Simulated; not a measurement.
**How Ge (Germanium, Fd-3m) expands on warming**

Wanted: α(T), C_P(T) and B(T) of Germanium in the quasi-harmonic approximation.

Experimental results on record:
- volume expansion coefficient 16.2 1e-6/K, heat capacity C_P per formula unit 23.3 J/mol/K and bulk modulus 78 GPa near room temperature (given in “High-Throughput Prediction of Finite-Temperature Properties using the Quasi-Harmonic Approximation”, 2016, arXiv:1603.06924)

Calculated with an electronic-structure code; DFT LDA, scalar-relativistic, plane waves, PAW, in the first sound run; inputs show where later runs differ.

### 1. Set-up

It takes space group Fd-3m (No. 227, cubic). Conventional cell: a = 5.658 Å, b = 5.658 Å, c = 5.658 Å, α = 90.00°, β = 90.00°, γ = 90.00°. Ge has 4 Ge at 2.45 Å nearest.

### 2. Probe on a coarse mesh

Before spending time, one coarse run tells the gap and the pressure of the starting cell.

The input, input.yaml:

```yaml
crystal:
  lattice:
    - [0.0, 2.82891, 2.82891]
    - [2.82891, 0.0, 2.82891]
    - [2.82891, 2.82891, 0.0]
  atoms:
    - { symbol: Ge, position: [0.0, 0.0, 0.0] }
    - { symbol: Ge, position: [0.25, 0.25, 0.25] }
kpoints:
  mp_grid: { grid: [6, 6, 6] }
hamiltonian:
  xc: lda
scf:
  occupations: { method: gaussian, width: 0.1 }
  lower_state_search: "off"
output:
  forces: true
  stress: true
  eigenvalues: true
```

Started as:

```bash
dft run input.yaml --threads 8 --pin off --max-ram 16384MiB --backend cpu --events-out ev --progress --plain --runs-dir out
```

Numbers of over 12 decimals in the logs are rounded to 6 here.

What it wrote:

```text
Engine: dft, aarch64-unknown-linux-gnu
Pseudopotentials: kind: paw
Pseudopotential: Ge, paw, valence charge 14, recommended cutoff 420 eV (normal), Ge.paw
Functional definition: SPW92
  exchange = slater_x
  correlation = pw_c
Crystal: 2 atoms, lattice volume = 45.278 Å³
Basis set: ecut = 420 eV, 893 PW (Γ)
Bands: 18, of which v1, the nominal top of the filled ones, is band 14 counted from 1 (13 counted from 0)
Symmetry: 48 space group operations
Space group: Fd-3m (ITA 227), of the structure as read, at distance tolerance 3.6e-5 Å
k-points: 16 of 216
Non-local potential: Ge, projectors of the file, l = 0: 2, l = 1: 2, l = 2: 3, l = 3: 1
PAW form: soft (Blöchl's): semilocal exchange-correlation on the pseudo side does not see the compensation charge
PAW frozen core: Ge, regenerated for the run's functional, and the local potential with it (the file was generated under x = pbe(κ = 0.804, μ = 0.219515), c = pbe(β = 0.066725))
PAW one-centre angular grid: Ge, 590 points (default); XC on 64 Gauss nodes
Initial density: superposition of atomic densities (neutral atoms: chi_scale 0, normalization atom), corrected by the library's trained network
Initial wavefunctions: pseudopotential atomic-orbital guess
Functional: x = slater, c = lda
SCF iter   1: F=—  HF=-8431.391843 eV  |F-HF|=—  |Δ(HF+E_count)|=         —  Δρ=4.72e-3  dr2=4.06e-3  ethr=1.77e-3  ⟨swp⟩=5.6  Hψ=1330  notcnv=0
preconditioner: auto → none  [insulator: Δε(μ)=0.199 eV  Ē_g=23.459 eV  σ=0.100 eV  W_gap=0.59  n_scr=14 (ndim 8)  ℏωp=29.2 eV  f_vac=0.080  D(μ)=0.30/eV (n_scr^D=0)  ε∞_Penn≈2.5]
SCF iter   2: F=—  HF=-8431.389876 eV  |F-HF|=—  |Δ(HF+E_count)|=   1.97e-3  Δρ=2.45e-3  dr2=9.58e-4  ethr=1.45e-5  ⟨swp⟩=1.3  Hψ=421  notcnv=0
SCF iter   3: F=—  HF=-8431.389811 eV  |F-HF|=—  |Δ(HF+E_count)|=   6.45e-5  Δρ=5.92e-4  dr2=7.83e-5  ethr=3.42e-6  ⟨swp⟩=2.0  Hψ=448  notcnv=0
SCF iter   4: F=—  HF=-8431.389699 eV  |F-HF|=—  |Δ(HF+E_count)|=   1.12e-4  Δρ=1.71e-4  dr2=7.53e-6  ethr=2.80e-7  ⟨swp⟩=2.0  Hψ=486  notcnv=0
SCF iter   5: F=—  HF=-8431.389688 eV  |F-HF|=—  |Δ(HF+E_count)|=   1.10e-5  Δρ=5.23e-5  dr2=4.83e-7  ethr=2.69e-8  ⟨swp⟩=2.0  Hψ=514  notcnv=0
SCF iter   6: F=-8431.389687 eV  HF=-8431.389687 eV  |F-HF|=1.15e-7  |Δ(HF+E_count)|=   4.92e-7  Δρ=1.57e-5  dr2=4.67e-8  ethr=3.57e-10  ⟨swp⟩=4.8  Hψ=1179  notcnv=0
SCF 1 converged in 6 iterations: F = -8431.389687 eV  dr2 = 4.67e-8
  greatest PAW one-centre occupation: 0.998 electrons in one spin orbital (limit 2), on the Ge atom at site 1 (counted from 0), in its partial waves of l = 2
SCF converged after 6 iterations
Free energy (F): -8431.389687 eV
Harris-Foulkes:  -8431.389687 eV  (|F-HF|=1.15e-7)
Internal energy: -8431.388179 eV  (E = F + TS)
E sigma→0 (E₀):  -8431.388933 eV
Entropy (-TS):   -0.001508 eV (-0.754 meV/atom)
Fermi energy:    8.251769 eV
--- Per-component energies (eV) ---
  E_band       = -309.501814
  E_kinetic    = 224.152201
  E_local      = -4952.094821  (includes V_loc(G=0)·N_el)
  E_nonlocal   = 843.252610
  E_hartree    = 2169.919025
  E_xc         = -150.596912
  E_vxc        = -130.504566  (∫ρ·V_xc dr)
  E_paw        = -3882.702894  (= ΣΔE_a)
  E_vpaw       = -634.164674  (= ΣTr[D̂ρ^β])
  E_aug_tail   = 0.000667  (compensation charges beyond the density's cutoff)
  E_ewald      = -2687.134708
  E_core_change = 3.816652  (= ΣΔE_core)
  E_smearing   = -0.001508  (= −TS)
  E_closure    = -0.000000  (closes the sum)
  Σ components = -8431.389687   (vs F -8431.389687, Δ=0.00e0)
--- Forces (eV/Å), atoms counted from 1 ---
  atom   1  Ge     0.00000000    -0.00000000     0.00000000
  atom   2  Ge    -0.00000000    -0.00000000     0.00000000
  max |Σ_I F_I| component: 3.47e-17 eV/Å
--- Stress (GPa, compression-positive) ---
       -1.152770      -0.000000       0.000000
       -0.000000      -1.152770       0.000000
        0.000000       0.000000      -1.152770
  P = ⅓ Tr σ = -1.1528 GPa (-11.528 kbar)
--- Band table (eV; the first three rows and the last of 16) ---
  k-point 0: bands = [... 10 lower, -4.5498, 8.0798, 8.2693, 8.2693, 8.2693, 10.7927, 10.7927, 10.7927]
  k-point 1: bands = [... 10 lower, -4.2139, 5.0311, 7.7468, 7.7468, 9.0988, 11.4823, 11.4823, 12.3259]
  k-point 2: bands = [... 10 lower, -3.2830, 2.1265, 7.1028, 7.1028, 8.5409, 12.0126, 12.0126, 15.1604]
  k-point 15: bands = [... 10 lower, -0.6004, -0.6004, 4.5253, 4.5253, 10.8867, 10.8867, 14.7545, 14.7545]
```

The job ended after 0.83 s (8 threads of Arm Neoverse V1, shared host; peak memory 0.3 GiB).

Reading the cycles: dr2 is the Hartree energy of the density residual (eV), the measure of convergence; HF is the Harris–Foulkes estimate of the energy, which meets the free energy F at convergence.

This step gave:

| Quantity | Value |
| --- | --- |
| pressure | -1.153 GPa |
| volume per atom | 22.64 Å³/atom |
| gap on the k-mesh | 0 eV |

The start is under -1.2 GPa at this level and looks like a metal on this mesh.

### 3. Relaxation

Phonons are second derivatives about a minimum, so cell and atoms are relaxed first, inside the symmetry of the start.

input.yaml, the sections that differ from step 2:

```yaml
kpoints:
  mp_grid: { grid: [14, 14, 14] }
output:
  forces: true
  stress: true
  eigenvalues: true
  write_density: true
  write_potential: true
  elf: true
  volumetric_format: npy
relax:
  adjacent_minimum: "off"
  f_tol: 0.005
  max_steps: 80
  cell: { stress_tol: 0.05 }
# crystal, hamiltonian, scf: as in step 2
```

What it wrote:

```text
[...]
Crystal: 2 atoms, lattice volume = 45.278 Å³
Basis set: ecut = 420 eV, 893 PW (Γ)
Bands: 18, of which v1, the nominal top of the filled ones, is band 14 counted from 1 (13 counted from 0)
Symmetry: 48 space group operations
[...]
k-points: 104 of 2744
[...]
SCF iter   1: F=—  HF=-8431.438670 eV  |F-HF|=—  |Δ(HF+E_count)|=         —  Δρ=4.99e-3  dr2=4.55e-3  ethr=1.77e-3  ⟨swp⟩=5.7  Hψ=8769  notcnv=0
[...]
SCF iter   8: F=-8431.436611 eV  HF=-8431.436611 eV  |F-HF|=2.32e-8  |Δ(HF+E_count)|=   3.22e-7  Δρ=6.57e-6  dr2=9.31e-9  ethr=3.57e-10  ⟨swp⟩=7.7  Hψ=12030  notcnv=0
SCF 1 converged in 8 iterations: F = -8431.436611 eV  dr2 = 9.31e-9
[...]
relax step   1: F+E_penalty+E_count = -8431.43661110 eV  Δ(F+E_penalty+E_count) = +0.000e0 eV  max|allowed force component| = 9.252e-18 eV/Å  Δτ_max = 0.0000 Å  P = -1.299 GPa  Ω = 45.278 Å³  (8 SCF iters, dr2 threshold 1.00e-7 eV, accepted)
Crystal: 2 atoms, lattice volume = 44.586 Å³
[...]
iter 1 solved again at ethr=1.14e-6 eV; its pass at ethr=3.10e-3 eV (dr2=3.20e-4 eV) is discarded
[...]
SCF iter   5: F=-8431.440115 eV  HF=-8431.440115 eV  |F-HF|=6.50e-8  |Δ(HF+E_count)|=   1.33e-7  Δρ=9.49e-6  dr2=4.12e-8  ethr=7.14e-10  ⟨swp⟩=8.0  Hψ=12904  notcnv=0
SCF 2 converged in 5 iterations: F = -8431.440115 eV  dr2 = 4.12e-8
relax step   2: F+E_penalty+E_count = -8431.44011467 eV  Δ(F+E_penalty+E_count) = -3.504e-3 eV  max|allowed force component| = 6.014e-17 eV/Å  Δτ_max = 0.0000 Å  P = -0.257 GPa  Ω = 44.586 Å³  energy of the carried Pulay correction = +1.125e-4 eV  (5 SCF iters, dr2 threshold 2.00e-7 eV, accepted)
Crystal: 2 atoms, lattice volume = 44.419 Å³
[...]
SCF iter   3: F=-8431.440272 eV  HF=-8431.440272 eV  |F-HF|=1.02e-7  |Δ(HF+E_count)|=   2.36e-7  Δρ=2.06e-5  dr2=6.01e-8  ethr=5.88e-10  ⟨swp⟩=6.0  Hψ=11895  notcnv=0
SCF 3 converged in 3 iterations: F = -8431.440272 eV  dr2 = 6.01e-8
relax step   3: F+E_penalty+E_count = -8431.44027204 eV  Δ(F+E_penalty+E_count) = -1.574e-4 eV  max|allowed force component| = 4.799e-17 eV/Å  Δτ_max = 0.0000 Å  P = +0.008 GPa  Ω = 44.419 Å³  energy of the carried Pulay correction = +1.399e-4 eV  (3 SCF iters, dr2 threshold 1.65e-7 eV, accepted)
[...]
SCF iter   1: F=—  HF=-8431.440126 eV  |F-HF|=—  |Δ(HF+E_count)|=         —  Δρ=2.06e-5  dr2=4.36e-8  ethr=2.66e-7  ⟨swp⟩=2.3  Hψ=12754  notcnv=0
eigensolver tolerance schedule: the retry pair's looser diagonalisation over-reported the residual by 1706.91 of it (diagonalisation noise at 0.17 of the residual, at the tolerance the schedule requests for it); recorded, not acted on — ethr = c·dr2/N_el stays at c = 1.0e-1
[...]
SCF iter   2: F=—  HF=-8431.440125 eV  |F-HF|=—  |Δ(HF+E_count)|=   1.05e-6  Δρ=1.02e-5  dr2=2.76e-8  ethr=1.56e-10  ⟨swp⟩=2.0  Hψ=3339  notcnv=0
[...]
SCF iter   5: F=-8431.440125 eV  HF=-8431.440125 eV  |F-HF|=0.00e0  |Δ(HF+E_count)|=  3.64e-12  Δρ=4.19e-8  dr2=3.90e-13  ethr=1.00e-12  ⟨swp⟩=5.0  Hψ=6998  notcnv=0
SCF 4 converged in 5 iterations: F = -8431.440125 eV  dr2 = 3.90e-13
relax step   4: F+E_penalty+E_count = -8431.44012470 eV  Δ(F+E_penalty+E_count) = +1.473e-4 eV  max|allowed force component| = 7.112e-17 eV/Å  Δτ_max = 0.0000 Å  P = +0.010 GPa  Ω = 44.419 Å³  stress off target by 1.03e-2 GPa  SCF on the basis re-selected at this cell (its energy is not comparable with the rows above)  (5 SCF iters)
basis re-selected at this cell: Δ(F+E_penalty+E_count) = +1.473e-4 eV, ΔP = +0.002 GPa vs the last step (what re-selecting the basis moved, of the pressure what is left beyond the Pulay correction that the steps carried, after the strain that the cell walked since its last selection, with what the two solves' SCF thresholds leave and, on support functions, any second-order correction that the steps lacked; it is no m [...]
SCF converged after 5 iterations
Free energy (F): -8431.440125 eV
[...]
Internal energy: -8431.439908 eV  (E = F + TS)
E sigma→0 (E₀):  -8431.440016 eV
Entropy (-TS):   -0.000217 eV (-0.108 meV/atom)
Fermi energy:    8.539575 eV
[...]
--- Stress (GPa, compression-positive) ---
        0.010264       0.000000      -0.000000
        0.000000       0.010264       0.000000
       -0.000000      -0.000000       0.010264
  P = ⅓ Tr σ = 0.0103 GPa (0.103 kbar)
--- Band table (eV; the first three rows and the last of 104) ---
  k-point 0: bands = [... 10 lower, -4.4493, 8.4997, 8.5152, 8.5152, 8.5152, 11.0513, 11.0513, 11.0513]
  k-point 1: bands = [... 10 lower, -4.3858, 7.1773, 8.3855, 8.3855, 9.3882, 11.2232, 11.2232, 11.3290]
  k-point 2: bands = [... 10 lower, -4.1971, 5.7565, 8.0904, 8.0904, 9.4853, 11.6146, 11.6146, 12.2634]
  k-point 103: bands = [... 10 lower, -0.4010, -0.4010, 4.5424, 4.5424, 12.1589, 12.1589, 13.8930, 13.8930]
--- Relaxed structure (3 steps of the walk, 3 accepted, 1 SCFs on fresh bases) ---
  F+E_penalty+E_count = -8431.44012470 eV   max|allowed force component| = 7.112e-17 eV/Å   (the final SCF, on the basis selected at the relaxed cell)
  cell:  # Å, volume = 44.4192 Å³
    - [0, 2.810910, 2.810910]
    - [2.810910, 0, 2.810910]
    - [2.810910, 2.810910, 0]
  atoms:
    - { symbol: Ge, position: [0, 0, 0] }
    - { symbol: Ge, position: [0.25, 0.25, 0.25] }
```

Run time: 2.8 s. Hardware: 8 threads; peak memory 0.43 GiB; 19 s of CPU time.

The steps of the relaxation:

| step | energy less that of the first step (eV) | largest force component (eV/Å) | pressure (GPa) | volume (Å³) |
| --- | --- | --- | --- | --- |
| 1 | 0.0000 | 0.0000 | -1.30 | 45.28 |
| 2 | -0.0035 | 0.0000 | -0.26 | 44.59 |
| 3 | -0.0037 | 0.0000 | 0.01 | 44.42 |
| 4* | -0.0035 | 0.0000 | 0.01 | 44.42 |

Relaxation steps marked * repeat the geometry before them on a plane-wave basis chosen anew for their cell, so energy and pressure can jump there.

Forces are held to the 48 operations that the run works with; a distortion that breaks them can't arise in this run.

```csv
"conventional cell, symmetrised",before,after,change
a (Å),5.658,5.622,-0.6 %
b (Å),5.658,5.622,-0.6 %
c (Å),5.658,5.622,-0.6 %
volume (Å³/atom),22.64,22.21,-1.9 %
```

The relaxed structure:

```cif
data_structure
_symmetry_space_group_name_H-M 'P 1'
_symmetry_Int_Tables_number 1
_cell_length_a 3.9752
_cell_length_b 3.9752
_cell_length_c 3.9752
_cell_angle_alpha 60.000
_cell_angle_beta 60.000
_cell_angle_gamma 60.000
_cell_volume 44.42
loop_
_atom_site_label
_atom_site_type_symbol
_atom_site_fract_x
_atom_site_fract_y
_atom_site_fract_z
_atom_site_occupancy
Ge1 Ge 0.00000 0.00000 0.00000 1
Ge2 Ge 0.25000 0.25000 0.25000 1
```

Numbers from this step:

| Quantity | Value |
| --- | --- |
| pressure | 0.01026 GPa |
| volume per atom | 22.21 Å³/atom |

Electrostatic potential energy in the ac plane of a cell with a along [110], b along [-110] and c along [001] of the cube at fractional y = 0.000, with atoms of Ge within 0.2 Å of it. With pseudopotentials it is smooth inside the atoms' cores, unlike the true potential.

Ten even steps from '0' (-33 eV) to '9' (12 eV), each cell a mean:
```
9999888999999998889999
9998544689999985446899
9985201379999852013799
9984000279999840002799
7885201378778852013787
2477534676324775346763
0158888873001588888730
0148999962001489999620
1268999974112689999741
5689999997556899999975
8999999999889999999998
9999999999999999999999
9999999999999999999999
9999999999999999999999
9999999999999999999999
```
Columns run along a (8.0 Å; values clipped at the 3rd and 97th percentile), rows up along c (5.6 Å), edges of the conventional cell, whose origin can differ from the input's. Atoms in or near the plane, at fractional coordinates: Ge at (0.00, 0.50), Ge at (0.50, 0.50), Ge at (0.25, 0.75), Ge at (0.75, 0.75).

Valence density in the ac plane of a cell with a along [110], b along [-110] and c along [001] of the cube at fractional y = 0.000, with atoms of Ge within 0.2 Å of it. It is the smooth field of the valence electrons, not physical close to the nuclei.

Ten steps, logarithmic in the rise over the least value, from '_' (0 e/Å³) to '@' (41 e/Å³), each cell a mean:
```
__________..____________________..__________
______....::::..____________....::::..______
______..==##**::..__________..==##**::..____
____..::**@@%%--..________..::**@@%%--..____
......::==##**--............::==##**--......
--::....::::::....::----::....::::::....::--
%%++::............--##%%++::............--##
@@**::..________..==%%@@**::..________..==%%
**--..__________..::++**--..__________..::++
::..______________....::..______________....
____________________________________________
____________________________________________
____________________________________________
____________________________________________
____________________________________________
```
Columns run along a (8.0 Å), rows up along c (5.6 Å), edges of the conventional cell, whose origin can differ from the input's. Atoms in or near the plane, at fractional coordinates: Ge at (0.00, 0.50), Ge at (0.50, 0.50), Ge at (0.25, 0.75), Ge at (0.75, 0.75).

ELF in the ac plane of a cell with a along [110], b along [-110] and c along [001] of the cube at fractional y = 0.000, with atoms of Ge within 0.2 Å of it. It is the smooth field of the valence electrons, not physical close to the nuclei.

Ten even steps from '0' (0.02) to '9' (0.69), each cell a mean:
```
0024566531000245665310
0145544542001455445420
2355311454223553114542
5775100367657751003676
6897311589668973115896
4699645897446996458974
0269867984102698679841
1157645763011576457630
1355312454213553124542
5553100245555531002455
6531000124565310001245
3210000012332100000123
1000000000010000000000
0000111000000001110000
0001343210000013432100
```
Columns run along a (8.0 Å), rows up along c (5.6 Å), edges of the conventional cell, whose origin can differ from the input's. Atoms in or near the plane, at fractional coordinates: Ge at (0.00, 0.50), Ge at (0.50, 0.50), Ge at (0.25, 0.75), Ge at (0.75, 0.75).

The relaxation ends with a pressure of 0.01 GPa.

### 4. Tight relaxation

The relaxation is repeated with tighter thresholds on force and stress, since phonons are sensitive to what is left; a change of mesh or smearing in the input moves the cell too.

The input, input.yaml:

```yaml
crystal:
  lattice:
    - [0.0, 2.8109102542, 2.8109102542]
    - [2.8109102542, 0.0, 2.8109102542]
    - [2.8109102542, 2.8109102542, 0.0]
  atoms:
    - { symbol: Ge, position: [0.0, 0.0, 0.0] }
    - { symbol: Ge, position: [0.25, 0.25, 0.25] }
kpoints:
  mp_grid: { grid: [16, 16, 16] }
hamiltonian:
  xc: lda
scf:
  occupations: { method: methfessel_paxton, width: 0.2 }
  lower_state_search: "off"
output:
  forces: true
  stress: true
  eigenvalues: true
relax:
  adjacent_minimum: "off"
  f_tol: 0.001
  max_steps: 60
  cell: { stress_tol: 0.01 }
```

What it wrote:

```text
[...]
Crystal: 2 atoms, lattice volume = 44.419 Å³
Basis set: ecut = 420 eV, 893 PW (Γ)
Bands: 18, of which v1, the nominal top of the filled ones, is band 14 counted from 1 (13 counted from 0)
Symmetry: 48 space group operations
[...]
k-points: 145 of 4096
[...]
k-point 144: bands = [... 10 lower, -0.3970, -0.3970, 4.5069, 4.5069, 12.8292, 12.8292, 13.1758, 13.1758]
--- Relaxed structure (2 steps of the walk, 2 accepted, 1 SCFs on fresh bases) ---
[...]
cell:  # Å, volume = 44.4246 Å³
    - [0, 2.811024, 2.811024]
    - [2.811024, 0, 2.811024]
    - [2.811024, 2.811024, 0]
  atoms:
    - { symbol: Ge, position: [0, 0, 0] }
    - { symbol: Ge, position: [0.25, 0.25, 0.25] }
[key lines of the parts left out:]
SCF converged after 7 iterations
Free energy (F): -8431.440277 eV
Fermi energy:    8.540033 eV
P = ⅓ Tr σ = 0.0024 GPa (0.024 kbar)
```

Run time: 2.9 s. Hardware: 8 threads; peak memory 0.44 GiB; 20 s of CPU time.

Little changed from the start: no atom moved by 0.005 Å and no cell edge by 0.1 %.

This step gave:

| Item | Value |
| --- | --- |
| pressure | 0.002356 GPa |

The residual pressure is 0.0024 GPa, small enough for phonons.

[end of part 1 of 4]

[Logs are printed without paths, hosts, clocks, repeated set-up lines and the standing remarks that a program may print on its own settings, such as how far it seeks lower states.]

[Hosts, paths, dates, database ids (printed as entryN), source tags and the programs' standing remarks are cut or masked in the printed files.]

[A step with changed settings may run another functional than the one named; its input shows which.]

[Pressures of single members of a volume series are the stress at the run's cutoff; with an incomplete basis they can lie off −dE/dV of the same runs, and they are not shown converged.]
